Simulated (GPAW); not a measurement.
## Cost against accuracy in the optics of ZnS (Wurtzite-2H)

How far do the settings move the optical read-outs of ZnS (Wurtzite-2H)? The cell comes from an older database entry, whose edges can differ from later determinations, mostly by under a per cent.

Main program and level: GPAW 26.7.0; DFT, LDA, plane-wave PAW (GPAW data sets), scalar-relativistic, RPA, optical limit.

The database entry behind the starting cell differs from later determinations by our own check (about 0.4 % short), so it need not match the best structure at ambient conditions.

**1. The structure**

Symmetry: P6_3mc, No. 186, hexagonal system. Conventional cell: a = 3.811 Å, b = 3.811 Å, c = 6.234 Å, α = 90.00°, β = 90.00°, γ = 120.00°. Nearest to Zn lie 4 S at 2.31 to 2.40 Å. Nearest to S lie 4 Zn at 2.31 to 2.40 Å. Farther neighbours and most contacts between anions are not listed.

Coordinates:

```cif
data_structure
_symmetry_space_group_name_H-M 'P6_3mc'
_symmetry_Int_Tables_number 186
_cell_length_a 3.8110
_cell_length_b 3.8110
_cell_length_c 6.2340
_cell_angle_alpha 90.000
_cell_angle_beta 90.000
_cell_angle_gamma 120.000
_cell_volume 78.41
loop_
_atom_site_label
_atom_site_type_symbol
_atom_site_symmetry_multiplicity
_atom_site_Wyckoff_symbol
_atom_site_fract_x
_atom_site_fract_y
_atom_site_fract_z
_atom_site_occupancy
Zn1 Zn 2 b 0.66667 0.33333 0.50000 1
S1 S 2 b 0.66667 0.33333 0.88500 1
```

**2. Ground state**

First the ground state: is it a metal or has it a gap?

This step: DFT, LDA, plane-wave PAW (GPAW data sets), scalar-relativistic, ground state (GPAW 26.7.0).

Contents of gs.py:

```python
from ase import Atoms
from ase.dft.bandgap import bandgap
from gpaw import GPAW, PW, FermiDirac

atoms = Atoms(['Zn', 'Zn', 'S', 'S'],
              cell=[[3.810999999987, 0.000000000000, 0.000000000000],
                    [-1.905499999994, 3.300422813811, 0.000000000000],
                    [0.000000000000, 0.000000000000, 6.234000000000]],
              scaled_positions=[[0.666666666667, 0.333333333333, 0.500000000000],
                                [0.333333333333, 0.666666666667, 0.000000000000],
                                [0.666666666667, 0.333333333333, 0.885000000000],
                                [0.333333333333, 0.666666666667, 0.385000000000]],
              pbc=[True, True, True])
atoms.calc = GPAW(mode=PW(400), xc='LDA', kpts={'size': (9, 9, 4), 'gamma': True},
                  occupations=FermiDirac(0.05), maxiter=150, txt='gs.txt')
print('energy (eV)', atoms.get_potential_energy())
print('Fermi level (eV)', atoms.calc.get_fermi_level())
print('valence electrons', atoms.calc.get_number_of_electrons())
print('gap (eV)', bandgap(atoms.calc, output=None)[0])
print('direct gap (eV)', bandgap(atoms.calc, direct=True, output=None)[0])
atoms.calc.write('gs.gpw')
```

Launch:

```console
OMP_NUM_THREADS=1 python gs.py
```

Numbers of over 12 decimals in the logs are rounded to 6 here.

The log of the run:

```text
__  _  _
 | _ |_)|_||  |
 |__||  | ||/\| - 26.7.0

Versions:
  Python: 3.12.14
  ASE:    3.29.0
  Numpy:  2.5.5
  Scipy:  1.18.1
  Libxc:  7.0.0

Input parameters:
  mode=PW(ecut=400.0),
  kpts=MonkhorstPack(size=(9, 9, 4), gamma=True),
  maxiter=150,
  occupations=Occupations(name='fermi-dirac', width=0.05, fixmagmom=False),
  xc=XC(name='LDA')

Diagonalizing LCAO Hamiltonian
Converting LCAO to pw mode

            S

[...]
|         10 |        -2.396 |     2.000 |
|         11 |        -2.229 |     2.000 |
[...]
|         24 |        10.995 |     0.000 |
|         25 |        12.581 |     0.000 |

Gap: 1.990 eV
Transition (v -> c):
  (s=0, k=0, n=17, [0.00, 0.00, 0.00]) -> (s=0, k=0, n=18, [0.00, 0.00, 0.00])
No difference between direct/indirect transitions

--- standard output ---
energy (eV) -16.428506
Fermi level (eV) 4.518219
valence electrons 36.0
gap (eV) 1.990116
direct gap (eV) 1.990116
[key lines of the parts left out:]
Converged in 9 steps
Free energy:     -16.428506
dipole moment: (0.000000, 0.000000, -7.489048)  # |e|*Ang
```

Elapsed: 29 s, on 1 thread of Arm Neoverse V1, shared host; peak memory 0.17 GiB.

Numbers from this step:

* energy: -16.43 eV
* Fermi energy: 4.518 eV
* gap on the k-mesh: 1.990 eV
* direct gap on the mesh: 1.990 eV
* electrons: 36

There is a gap, 1.99 eV on this mesh (points off the mesh can give less), so no carriers' term is needed.

**3. Bands for the response**

At the fixed density, many empty bands are solved on the mesh of the response, since the spectrum sums over them.

This step: DFT, LDA, plane-wave PAW (GPAW data sets), scalar-relativistic, bands at fixed density (GPAW 26.7.0).

Contents of nscf.py:

```python
from ase.dft.bandgap import bandgap
from gpaw import GPAW, FermiDirac

calc = GPAW('gs.gpw').fixed_density(kpts={'size': (10, 10, 6), 'gamma': True}, nbands=62, convergence={'bands': 56},
                                    occupations=FermiDirac(0.001), txt='nscf.txt')
print('gap (eV)', bandgap(calc, output=None)[0])
print('direct gap (eV)', bandgap(calc, direct=True, output=None)[0])
print('top band over the Fermi level (eV)', min(calc.get_eigenvalues(kpt=k)[55] for k in range(len(calc.get_ibz_k_points()))) - calc.get_fermi_level())
calc.write('full.gpw', mode='all')
```

Launch:

```console
OMP_NUM_THREADS=1 python nscf.py
```

The log of the run:

```text
Diagonalizing LCAO Hamiltonian
Converting LCAO to pw mode
convergence criteria:
- Maximum integral of absolute [eigenst]ate change: 4e-08 eV^2 / valence electron
maximum number of iterations: 150

SCF iterations
|iter     |      energy | eigst |  dens |
|iter:   1||             | +3.60 |       |
|iter:   2||             | +2.49 |       |
|iter:   3||             | +1.81 |       |
[...]
|iter:  14||             | -6.95 |       |
|iter:  15||             | -7.36 |       |
|iter:  16||             | -7.82c|       |
SCF steps: 16
  __  _  _
 | _ |_)|_||  |
 |__||  | ||/\| - 26.7.0

Versions:
  Python: 3.12.14
  ASE:    3.29.0
  Numpy:  2.5.5
  Scipy:  1.18.1
  Libxc:  7.0.0

Input parameters:
  mode=PW(ecut=400.0),
  convergence={'bands': 56},
  gpts=array([18, 18, 30]),
  kpts=MonkhorstPack(size=(10, 10, 6), gamma=True),
  maxiter=150,
  nbands=62,
  occupations=Occupations(name='fermi-dirac', width=0.001, fixmagmom=False),
  parallel={},
  xc=XC(name='LDA')

--- standard output ---
gap (eV) 1.990116
direct gap (eV) 1.990116
top band over the Fermi level (eV) 28.182360
```

Elapsed: 3.1 min, on 1 thread; peak memory 0.27 GiB.

**4. Dielectric function, RPA**

Transitions between filled and empty bands, summed over the zone, give the optical response, so mesh, band count and broadening shape it.

The induced potential is part of this response.

This step: DFT, LDA, plane-wave PAW (GPAW data sets), scalar-relativistic, RPA, optical limit (GPAW 26.7.0).

Contents of df.py:

```python
from gpaw.response.df import DielectricFunction

df = DielectricFunction('full.gpw', frequencies={'type': 'nonlinear', 'domega0': 0.03, 'omega2': 8},
                        ecut=30,
                        eta=0.15,
                        nbands=56,
                        txt='df.txt')
for direction in ['x', 'z']:
    df.get_dielectric_function(xc='RPA', direction=direction, filename=f'df_{direction}.csv')
```

Launch:

```console
OMP_NUM_THREADS=1 python df.py
```

The log of the run:

```text
Using integrator: PointIntegrator
NonLinearFrequencyDescriptor(from 0.000 to 44.848 eV, 451 points)
Nonperiodic BCs:  [False False False]
Using integrator: PointIntegrator
NonLinearFrequencyDescriptor(from 0.000 to 44.848 eV, 451 points)
Nonperiodic BCs:  [False False False]

Calculating chi0 body with:
    Ground state adapter containing:
    Number of spins: 1
    Number of kpoints: 600
    Number of irreducible kpoints: 72
    Number of completely occupied states: 18
    Number of partially occupied states: 18

    Linear response parametrization:
    q_c: [0.0, 0.0, 0.0]
[...]
Calculating chi0 optical extensions with:
    Ground state adapter containing:
    Number of spins: 1
    Number of kpoints: 600
    Number of irreducible kpoints: 72
    Number of completely occupied states: 18
    Number of partially occupied states: 18

    Linear response parametrization:
    Number of frequency points: 451
    Planewave cutoff: 30.0
    Number of bands: 56
    Number of planewaves: 35
    Broadening (eta): 0.15
Integrating chi0 head and wings.

Symmetries of q_c:
    Direct symmetries (Uq -> q): 6
    Indirect symmetries (TUq -> q): 6
In total 12 allowed symmetries.

72 groups of equivalent kpoints. 88.0% reduction.

Integral kind: spectral function wings
```

Elapsed: 26 s, on 1 thread; peak memory 0.25 GiB.

Read-outs, printed or worked out from the files:

```
electronic dielectric constant ε∞, mean over x, y and z (by symmetry where fewer were run) : 5.959
main peak of Im epsilon, first axis                                                        : 5.189 eV
centre of weight of the strongest loss peak in the window                                  : 17.97 eV
```

The Im ε has structure finer than the step of the table below, so its rows give means over 1 eV, whole bins alone (the curve runs from 0 to 28.2 eV). Peaks (eV: height): E ∥ x 5.2: 9.85, 6.5: 7.99; E ∥ z 4.7: 10.1, 5.3: 10.8, 6.9: 7.41.

Values under the direct gap are tails of Lorentzian lines. The Im ε by photon energy; means over each step:

```tsv
photon energy (eV)	E ∥ x	E ∥ z
1	0.0748	0.0811
2	0.492	0.553
3	1.62	1.68
4	4.09	3.97
5	7.97	9.63
6	7.34	6.49
7	6.81	6.45
8	4.62	4.61
9	3.83	3.48
10	2.92	2.78
11	2.19	2.11
12	1.61	1.47
13	1.18	1.10
14	0.847	0.950
15	0.669	0.770
16	0.518	0.604
17	0.481	0.509
18	0.438	0.409
19	0.448	0.415
20	0.395	0.416
21	0.338	0.323
22	0.307	0.313
23	0.293	0.282
24	0.250	0.236
25	0.227	0.244
26	0.202	0.220
27	0.195	0.213
```

**5. Bootstrap kernel with scissors of 2 eV**

The bootstrap kernel takes its long-range strength from the dielectric function itself, with no typed parameter.

This step: DFT, LDA, plane-wave PAW (GPAW data sets), scalar-relativistic, linear-response TDDFT with the bootstrap kernel, optical limit (GPAW 26.7.0).

Contents of df.py:

```python
from gpaw.response.df import DielectricFunction

df = DielectricFunction('full.gpw', frequencies={'type': 'nonlinear', 'domega0': 0.03, 'omega2': 8},
                        ecut=30,
                        eta=0.15,
                        nbands=56,
                        eshift=2,
                        txt='df.txt')
for direction in ['x']:
    df.get_dielectric_function(xc='Bootstrap', direction=direction, filename=f'df_{direction}.csv')
```

Launch:

```console
OMP_NUM_THREADS=1 python df.py
```

The log of the run:

```text
Using integrator: PointIntegrator
NonLinearFrequencyDescriptor(from 0.000 to 44.848 eV, 451 points)
Nonperiodic BCs:  [False False False]
Using integrator: PointIntegrator
NonLinearFrequencyDescriptor(from 0.000 to 44.848 eV, 451 points)
Nonperiodic BCs:  [False False False]

Calculating chi0 body with:
    Ground state adapter containing:
    Number of spins: 1
    Number of kpoints: 600
    Number of irreducible kpoints: 72
    Number of completely occupied states: 18
    Number of partially occupied states: 18

    Linear response parametrization:
    q_c: [0.0, 0.0, 0.0]
[...]
Calculating chi0 optical extensions with:
    Ground state adapter containing:
    Number of spins: 1
    Number of kpoints: 600
    Number of irreducible kpoints: 72
    Number of completely occupied states: 18
    Number of partially occupied states: 18

    Linear response parametrization:
    Number of frequency points: 451
    Planewave cutoff: 30.0
    Number of bands: 56
    Number of planewaves: 35
    Broadening (eta): 0.15
Integrating chi0 head and wings.

Symmetries of q_c:
    Direct symmetries (Uq -> q): 6
    Indirect symmetries (TUq -> q): 6
In total 12 allowed symmetries.

72 groups of equivalent kpoints. 88.0% reduction.

Integral kind: spectral function wings
```

Elapsed: 27 s, on 1 thread; peak memory 0.25 GiB.

Numbers from this step:

```
electronic dielectric constant ε∞ along x                 : 5.436
main peak of Im epsilon, first axis                       : 7.069 eV
centre of weight of the strongest loss peak in the window : 20.53 eV
```

The Im ε has structure finer than the step of the table below, so its rows give means over 1 eV, whole bins alone (the curve runs from 0 to 28.2 eV). Peaks (eV: height): base run 5.2: 9.85, 6.5: 7.99; bootstrap kernel with scissors of 2 eV 7.1: 13, 8.5: 7.83.

The runs together. The Im ε by photon energy; means over each step:

```tsv
photon energy (eV)	base run	bootstrap kernel with scissors of 2 eV
1	0.0748	0.0286
2	0.492	0.0689
3	1.62	0.162
4	4.09	0.887
5	7.97	3.09
6	7.34	8.23
7	6.81	11.1
8	4.62	7.36
9	3.83	5.81
10	2.92	3.95
11	2.19	3.11
12	1.61	2.49
13	1.18	1.82
14	0.847	1.38
15	0.669	1.03
16	0.518	0.758
17	0.481	0.609
18	0.438	0.484
19	0.448	0.457
20	0.395	0.422
21	0.338	0.432
22	0.307	0.383
23	0.293	0.329
24	0.250	0.302
25	0.227	0.289
26	0.202	0.247
27	0.195	0.225
```

ε∞ along x goes from 5.93 to 5.44, the main peak goes from 5.19 to 7.07 eV and the centre of weight of the strongest loss peak goes from 18.0 to 20.5 eV, at about the same cost with the bands' step included (this step alone took 27 s, against 26 s). Kernel and scissors change together here, so their effects are mixed. The two runs hold different numbers of directions, so their times don't compare closely.

**6. ALDA kernel**

The adiabatic LDA kernel adds short-range exchange and correlation to the response; in crystals it binds no excitons.

This step: DFT, LDA, plane-wave PAW (GPAW data sets), scalar-relativistic, linear-response TDDFT with the ALDA kernel, optical limit (GPAW 26.7.0).

Contents of df.py:

```python
from gpaw.response.df import DielectricFunction

df = DielectricFunction('full.gpw', frequencies={'type': 'nonlinear', 'domega0': 0.03, 'omega2': 8},
                        ecut=30,
                        eta=0.15,
                        nbands=56,
                        txt='df.txt')
for direction in ['x']:
    df.get_dielectric_function(xc='ALDA', direction=direction, filename=f'df_{direction}.csv')
```

Launch:

```console
OMP_NUM_THREADS=1 python df.py
```

The log of the run:

```text
Using integrator: PointIntegrator
NonLinearFrequencyDescriptor(from 0.000 to 44.848 eV, 451 points)
Nonperiodic BCs:  [False False False]
Using integrator: PointIntegrator
NonLinearFrequencyDescriptor(from 0.000 to 44.848 eV, 451 points)
Nonperiodic BCs:  [False False False]

Calculating chi0 body with:
    Ground state adapter containing:
    Number of spins: 1
    Number of kpoints: 600
    Number of irreducible kpoints: 72
    Number of completely occupied states: 18
    Number of partially occupied states: 18

    Linear response parametrization:
    q_c: [0.0, 0.0, 0.0]
[...]
Calculating chi0 optical extensions with:
    Ground state adapter containing:
    Number of spins: 1
    Number of kpoints: 600
    Number of irreducible kpoints: 72
    Number of completely occupied states: 18
    Number of partially occupied states: 18

    Linear response parametrization:
    Number of frequency points: 451
    Planewave cutoff: 30.0
    Number of bands: 56
    Number of planewaves: 35
    Broadening (eta): 0.15
Integrating chi0 head and wings.

Symmetries of q_c:
    Direct symmetries (Uq -> q): 6
    Indirect symmetries (TUq -> q): 6
In total 12 allowed symmetries.

72 groups of equivalent kpoints. 88.0% reduction.

Integral kind: spectral function wings
```

Elapsed: 29 s, on 1 thread; peak memory 0.43 GiB.

This step gave:

```
electronic dielectric constant ε∞ along x                 : 6.093
main peak of Im epsilon, first axis                       : 5.187 eV
centre of weight of the strongest loss peak in the window : 18.59 eV
```

The Im ε has structure finer than the step of the table below, so its rows give means over 1 eV, whole bins alone (the curve runs from 0 to 28.2 eV). Peaks (eV: height): base run 5.2: 9.85, 6.5: 7.99; ALDA kernel 5.2: 10.2, 6.5: 8.61.

The runs together. Table of Im ε by photon energy; means over each step:

```tsv
photon energy (eV)	base run	ALDA kernel
1	0.0748	0.0759
2	0.492	0.491
3	1.62	1.61
4	4.09	4.12
5	7.97	8.22
6	7.34	7.73
7	6.81	7.31
8	4.62	5.00
9	3.83	3.97
10	2.92	3.08
11	2.19	2.17
12	1.61	1.58
13	1.18	1.15
14	0.847	0.834
15	0.669	0.664
16	0.518	0.528
17	0.481	0.496
18	0.438	0.449
19	0.448	0.447
20	0.395	0.397
21	0.338	0.327
22	0.307	0.301
23	0.293	0.281
24	0.250	0.221
25	0.227	0.199
26	0.202	0.170
27	0.195	0.155
```

ε∞ along x goes from 5.93 to 6.09, the main peak stays at 5.19 eV and the centre of weight of the strongest loss peak goes from 18.0 to 18.6 eV, at about the same cost with the bands' step included (this step alone took 29 s, against 26 s). The two runs hold different numbers of directions, so their times don't compare closely.

**7. Long-range kernel, α = 0.1 with scissors of 1 eV**

A model kernel that shifts strength to the edge, as excitons do.

This step: DFT, LDA, plane-wave PAW (GPAW data sets), scalar-relativistic, linear-response TDDFT with the long-range kernel, α = 0.1, optical limit (GPAW 26.7.0).

df.py: that of step 6 with these lines changed.

```diff
@@ -6,4 +6,5 @@
                         nbands=56,
+                        eshift=1,
                         txt='df.txt')
 for direction in ['x']:
-    df.get_dielectric_function(xc='ALDA', direction=direction, filename=f'df_{direction}.csv')
+    df.get_dielectric_function(xc='LR0.1', direction=direction, filename=f'df_{direction}.csv')
```

Launch:

```console
OMP_NUM_THREADS=1 python df.py
```

The log of the run:

```text
Using integrator: PointIntegrator
NonLinearFrequencyDescriptor(from 0.000 to 44.848 eV, 451 points)
Nonperiodic BCs:  [False False False]
Using integrator: PointIntegrator
NonLinearFrequencyDescriptor(from 0.000 to 44.848 eV, 451 points)
Nonperiodic BCs:  [False False False]

Calculating chi0 body with:
    Ground state adapter containing:
    Number of spins: 1
    Number of kpoints: 600
    Number of irreducible kpoints: 72
    Number of completely occupied states: 18
    Number of partially occupied states: 18

    Linear response parametrization:
    q_c: [0.0, 0.0, 0.0]
[...]
Calculating chi0 optical extensions with:
    Ground state adapter containing:
    Number of spins: 1
    Number of kpoints: 600
    Number of irreducible kpoints: 72
    Number of completely occupied states: 18
    Number of partially occupied states: 18

    Linear response parametrization:
    Number of frequency points: 451
    Planewave cutoff: 30.0
    Number of bands: 56
    Number of planewaves: 35
    Broadening (eta): 0.15
Integrating chi0 head and wings.

Symmetries of q_c:
    Direct symmetries (Uq -> q): 6
    Indirect symmetries (TUq -> q): 6
In total 12 allowed symmetries.

72 groups of equivalent kpoints. 88.0% reduction.

Integral kind: spectral function wings
```

Wall time 26 s (1 thread); peak memory 0.25 GiB.

This step gave:

```
electronic dielectric constant ε∞ along x                 : 5.361
main peak of Im epsilon, first axis                       : 6.172 eV
centre of weight of the strongest loss peak in the window : 19.46 eV
```

(Part 1 of 2 ends here.)

[Machine, clock and banner lines and Python warnings are left out of the logs.]

[Logs are printed without paths, hosts, clocks, repeated set-up lines and the standing remarks that a program may print on its own settings, such as how far it seeks lower states.]

[Hosts, paths, dates, database ids (printed as entryN), source tags and the programs' standing remarks are cut or masked in the printed files.]
